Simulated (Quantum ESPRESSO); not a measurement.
# Monolayer ZrS3: surface electronic structure, part 2 of 2

How far below the vacuum do the levels of monolayer ZrS3 lie, and where along the normal do they sit?

Quantum ESPRESSO 7.5; DFT, PBEsol, plane waves, ultrasoft GBRV pseudopotentials, scalar-relativistic.

So far. Step 2 (The crystal that the slab is cut from): At this level the gap is 1.05 eV on the k-mesh of the self-consistent run, which can miss the band edges.

## (7) Bands by layer

The bands are solved at chosen points on the fixed potential, and their plane-wave coefficients give each state's share by layer.

Contents of bands.in:

```
&control
  calculation = 'bands'
  prefix = 'pes'
  outdir = './tmp'
  pseudo_dir = './pp'
  verbosity = 'high'
/
&system
  ibrav = 0
  nat = 8
  ntyp = 2
  ecutwfc = 40.0
  ecutrho = 200.0
  occupations = 'smearing'
  nbnd = 38
  smearing = 'fd'
  degauss = 0.00147
/
&electrons
  conv_thr = 8e-09
  mixing_beta = 0.3
  electron_maxstep = 120
  mixing_mode = 'local-TF'
  diago_full_acc = .true.
/
ATOMIC_SPECIES
S 32.0600 s_pbesol_v1.4.uspp.F.UPF
Zr 91.2240 zr_pbesol_v1.uspp.F.UPF
CELL_PARAMETERS angstrom
 5.028247790 0.000000000 0.000000000
 0.000000000 3.573602670 0.000000000
 0.000000000 0.000000000 20.912011090
ATOMIC_POSITIONS crystal
S 0.928633100 0.250000000 0.639720190
S 0.342306940 0.250000000 0.639639850
Zr 0.135306310 0.750000000 0.565525210
S 0.635285890 0.750000000 0.523601050
S 0.135259400 0.250000000 0.476398720
Zr 0.635238980 0.250000000 0.434475060
S 0.428248470 0.750000000 0.360359250
S 0.841909760 0.750000000 0.360280670
K_POINTS crystal
48
 0.50000000 0.00000000 0.00000000 1
 0.45000000 0.00000000 0.00000000 1
 0.40000000 0.00000000 0.00000000 1
 0.35000000 0.00000000 0.00000000 1
 0.30000000 0.00000000 0.00000000 1
 0.25000000 0.00000000 0.00000000 1
 ! [... 40 more points ...]
 0.50000000 0.07142857 0.00000000 1
 0.50000000 0.03571429 0.00000000 1
```

Command:

```
> OMP_NUM_THREADS=1 mpirun -n 8 pw.x -nk 8 -in bands.in > bands.out
```

It took 67 s on 8 MPI ranks of Arm Neoverse V2, shared host; 8.9 min of CPU time.

A(k,E), total over k along the path and E. Zero: valence-band maximum.

Ten even steps from '_' (0.07 eV⁻¹) to '@' (5.85 eV⁻¹), each cell a mean:
```
----==++++++********##**++**########++++++**++==----++==----
------==--::..........::==========++**++====++****========--
::::--::..________..::--::______..::==::........::==::....::
..::--..______..::::::..______________--............----::..
****==--::::::::::..__________________..--------------==****
--::::::::::::::..________________________..........::::--==
................________________________________________....
::------====++==::..__________________________________....::
++******##@@@@@@%%**==--::..............____......::--++**++
==----==++==--==##%%##++==========++++========++**####++====
--==++++--::::::::==**%%##**++++++++++++++++++**==----------
####++----::::::......--++******++++++++****++++++++******##
**==------::::--==--::..::--::::::::::--======--==++==++****
--==--::::......::--========##%%########%%%%%%@@##++++==----
**++**++==========--------==----====**%%######**************
--========------==++++****++======++##++++++++++**##**++==--
==--==--::--------==++++==--::::--++==::......--============
..::::==--::::::::::....::====++##**====----==--..____......
______::--------::--------======::............______________
__________::::::::::::......________________________________
____________________________________________________________
____________________________________________________________
```
Columns: k along the path (Å⁻¹) from 0 to 3.01; rows upwards: E (eV) from -7.27 to 3.80.

A(k,E), top over k along the path and E. Zero: valence-band maximum.

Ten even steps from '0' (0.02 eV⁻¹) to '9' (2.14 eV⁻¹), each cell a mean:
```
223544444555444456433332223322
223421111112332234533234432332
123210000112100001420001132111
123100001110000000041111112311
553211111100000000014544444555
321121111000000000001111122334
110011100000000000000000000001
222333321100000000000000000112
556678987642211111000000113555
333343345664444444333344566543
233321111245543332333444322222
543211110012345554433333344455
532111111111111112223433454455
332211111122234455689999865433
655544444332222223597776555566
344433334554433334644444566433
334321112345543235311112333333
112432222111345686432222100011
000144333334455521111100000000
000002333322111000000000000000
000000000000000000000000000000
000000000000000000000000000000
```
Columns: k along the path (Å⁻¹) from 0 to 3.01; rows upwards: E (eV) from -7.27 to 3.80.

A(k,E), middle over k along the path and E. Zero: valence-band maximum.

Values in eV⁻¹, 12 rows by 16 columns, each cell a mean:
```
0.83 0.97 1.22 1.20 1.23 1.29 1.42 1.68 1.74 1.59 1.64 1.76 1.67 1.33 1.39 0.95
0.60 0.58 0.30 0.21 0.38 0.76 0.62 0.24 0.25 0.53 0.42 0.27 0.41 0.90 0.73 0.57
0.98 0.85 0.67 0.61 0.67 0.32 0.10 0.08 0.08 0.09 0.14 0.17 0.18 0.24 0.63 0.98
0.29 0.36 0.58 0.66 0.29 0.13 0.09 0.08 0.08 0.08 0.08 0.09 0.09 0.11 0.16 0.25
0.90 0.98 1.40 1.76 1.49 0.71 0.43 0.33 0.29 0.28 0.26 0.21 0.24 0.38 0.73 0.87
0.92 1.32 1.22 0.82 1.19 1.90 1.59 1.29 1.48 1.73 1.50 1.38 1.50 1.40 1.08 0.91
1.86 1.44 1.14 1.16 1.07 0.69 1.13 1.25 0.92 0.86 1.37 1.60 1.24 1.20 1.37 1.85
0.88 0.79 0.54 0.53 0.64 1.16 1.29 1.78 1.94 1.42 0.97 0.91 1.10 1.02 1.16 0.88
0.86 0.79 0.86 0.69 0.81 1.09 1.31 1.08 1.03 1.09 0.98 0.86 0.94 1.51 1.27 0.91
0.56 0.59 0.59 0.77 0.67 0.42 0.31 0.36 0.46 0.70 0.85 0.92 0.92 0.47 0.39 0.55
0.07 0.13 0.25 0.25 0.24 0.22 0.19 0.17 0.13 0.11 0.16 0.19 0.11 0.07 0.06 0.07
0.03 0.04 0.04 0.05 0.05 0.04 0.04 0.04 0.04 0.04 0.04 0.04 0.04 0.03 0.03 0.03
```
Columns: k along the path (Å⁻¹) from 0 to 3.01; rows upwards: E (eV) from -7.27 to 3.80.

Peaks of A(k,E) at the labelled points: for each region the eleven nearest the zero at most, each over 6 % of that point's highest, and the highest may be left out; weight and spread sum the levels within three half widths or 0.3 eV, so near peaks share levels. Peaks of the spectral function, the first 40 of 111 rows:

| point | weight on | E (eV) | A (1/eV) | weight near the peak | rms spread of levels (eV) |
| --- | --- | --- | --- | --- | --- |
| X | total | -4.65 | 3.5 | 2 | 0 |
| X | total | -3.75 | 4.137 | 4 | 0.209 |
| X | total | -3.37 | 4.194 | 4 | 0.209 |
| X | total | -2.21 | 5.237 | 6 | 0.292 |
| X | total | -1.75 | 4.287 | 4 | 0.222 |
| X | total | -0.75 | 3.957 | 4 | 0.254 |
| X | total | -0.27 | 3.874 | 4 | 0.254 |
| X | total | 1.31 | 4.544 | 4 | 0.141 |
| X | total | 1.51 | 4.546 | 4 | 0.141 |
| X | total | 2.89 | 3.475 | 2 | 0.001 |
| X | top | -4.65 | 1.064 | 0.603 | 0 |
| X | top | -3.75 | 1.349 | 1.413 | 0.208 |
| X | top | -3.37 | 1.546 | 1.413 | 0.208 |
| X | top | -2.39 | 1.45 | 1.125 | 0.131 |
| X | top | -2.23 | 1.465 | 1.586 | 0.285 |
| X | top | -1.75 | 1.068 | 1.015 | 0.221 |
| X | top | -0.75 | 1.444 | 1.441 | 0.254 |
| X | top | -0.27 | 1.337 | 1.441 | 0.254 |
| X | top | 1.31 | 1.689 | 1.412 | 0.14 |
| X | top | 2.89 | 0.974 | 0.556 | 0.001 |
| X | middle | -4.65 | 1.373 | 0.794 | 0 |
| X | middle | -3.77 | 1.439 | 1.175 | 0.203 |
| X | middle | -3.37 | 1.101 | 1.175 | 0.203 |
| X | middle | -2.21 | 2.311 | 2.827 | 0.297 |
| X | middle | -1.75 | 2.151 | 1.969 | 0.221 |
| X | middle | -0.75 | 1.069 | 1.117 | 0.252 |
| X | middle | -0.27 | 1.2 | 1.117 | 0.252 |
| X | middle | 1.55 | 1.548 | 1.176 | 0.132 |
| X | middle | 2.89 | 1.526 | 0.889 | 0.001 |
| Γ | total | -4.57 | 2.242 | 3 | 0.427 |
| Γ | total | -4.07 | 2.321 | 3 | 0.435 |
| Γ | total | -3.47 | 3.537 | 2 | 0.028 |
| Γ | total | -2.49 | 2.162 | 2 | 0.241 |
| Γ | total | -2.03 | 2.195 | 2 | 0.241 |
| Γ | total | -1.25 | 2.349 | 1 | 0 |
| Γ | total | -0.45 | 6.437 | 6 | 0.189 |
| Γ | total | 0.91 | 2.081 | 2 | 0.295 |
| Γ | total | 1.49 | 1.966 | 2 | 0.295 |
| Γ | total | 3.53 | 3.971 | 4 | 0.251 |
| Γ | top | -5.13 | 0.721 | 0.833 | 0.339 |

States with weight above 0.08 nearest the zero at X of the zone, within the window kept, -6.0 to 3.8 eV (levels that the program groups as degenerate share a row):

| E (eV) | weight, total | weight, top | weight, middle |
| --- | --- | --- | --- |
| -2.44 | 1.00 | 0.29 | 0.43 |
| -2.18 | 1.00 | 0.28 | 0.45 |
| -2.18 | 1.00 | 0.28 | 0.45 |
| -1.74 | 1.00 | 0.23 | 0.54 |
| -1.73 | 1.00 | 0.23 | 0.54 |
| -0.76 | 2.00 | 0.75 | 0.49 |
| -0.25 | 2.00 | 0.69 | 0.62 |
| 1.28 | 1.00 | 0.44 | 0.19 |
| 1.28 | 1.00 | 0.37 | 0.19 |
| 1.56 | 2.00 | 0.60 | 0.79 |

States with weight above 0.08 nearest the zero at Γ of the zone, within the window kept, -6.0 to 3.8 eV (levels that the program groups as degenerate share a row):

| E (eV) | weight, total | weight, top | weight, middle |
| --- | --- | --- | --- |
| -2.02 | 1.00 | 0.13 | 0.74 |
| -1.25 | 1.00 | 0.23 | 0.55 |
| -0.63 | 1.00 | 0.36 | 0.28 |
| -0.52 | 1.00 | 0.41 | 0.17 |
| -0.43 | 1.00 | 0.47 | 0.07 |
| -0.38 | 1.00 | 0.44 | 0.12 |
| -0.16 | 1.00 | 0.14 | 0.71 |
| -0.10 | 1.00 | 0.08 | 0.83 |
| 0.92 | 1.00 | 0.26 | 0.48 |
| 1.51 | 1.00 | 0.27 | 0.46 |

States with weight above 0.08 nearest the zero at Y of the zone, within the window kept, -6.0 to 3.8 eV (levels that the program groups as degenerate share a row):

| E (eV) | weight, total | weight, top | weight, middle |
| --- | --- | --- | --- |
| -5.47 | 2.00 | 0.90 | 0.20 |
| -4.92 | 2.00 | 0.90 | 0.20 |
| -4.01 | 2.00 | 0.52 | 0.97 |
| -3.11 | 2.00 | 0.61 | 0.77 |
| -3.04 | 2.00 | 0.20 | 1.60 |
| -1.89 | 2.00 | 0.89 | 0.21 |
| -1.69 | 2.00 | 0.22 | 1.56 |
| -0.87 | 2.00 | 0.71 | 0.57 |
| 3.32 | 2.00 | 0.55 | 0.89 |
| 3.64 | 2.00 | 0.43 | 1.14 |

States with weight above 0.08 nearest the zero at S of the zone, within the window kept, -6.0 to 3.8 eV (levels that the program groups as degenerate share a row):

| E (eV) | weight, total | weight, top | weight, middle |
| --- | --- | --- | --- |
| -3.92 | 2.00 | 0.65 | 0.70 |
| -3.45 | 2.00 | 0.64 | 0.71 |
| -3.19 | 2.00 | 0.93 | 0.13 |
| -2.79 | 2.00 | 0.98 | 0.04 |
| -2.10 | 2.00 | 0.24 | 1.51 |
| -1.64 | 2.00 | 0.47 | 1.07 |
| -1.09 | 2.00 | 0.67 | 0.66 |
| 1.53 | 2.00 | 0.94 | 0.12 |
| 3.24 | 2.00 | 0.47 | 1.06 |
| 3.63 | 2.00 | 0.46 | 1.08 |

## (8) Summary of results

| Property | Result |
| --- | --- |
| ionisation potential | 5.88 eV |
| electron affinity (Kohn–Sham) | 4.96 eV |

In words: The valence top of monolayer ZrS3 lies 5.88 eV below the vacuum and the lowest empty level 4.96 eV. The gap on the path is indirect, from a point between X and Γ to Γ. At 21.2 eV the valence spectrum has its highest listed peaks within 9.15 eV at 0.9 eV (S 3p) and 4.0 eV (S 3p). At 1486.7 eV the valence spectrum has its highest listed peaks within 13 eV at 0.9 eV (S 3p), 4.0 eV (S 3p), 10.7 eV (S 3s) and 11.6 eV (S 3s), and the deeper Zr 4p line at 26.6 eV is higher still (without the spin–orbit splitting that a measurement shows). The shell named is the one with most of the intensity, cross sections included, not always the one with most states there. The structure comes from a computed Materials Project entry, not from a measurement. The affinity uses the Kohn–Sham gap, which is too small, so the true affinity is lower and the true ionisation potential usually higher.

[Logs are printed without paths, hosts, clocks, repeated set-up lines and the standing remarks that a program may print on its own settings, such as how far it seeks lower states.]

[Hosts, paths, dates, database ids (printed as entryN), source tags and the programs' standing remarks are cut or masked in the printed files.]

[Maps of the electrostatic potential energy from the unnamed code leave out the sawtooth potential of an applied field or a dipole correction, so their vacuum need not be flat; work functions include it.]
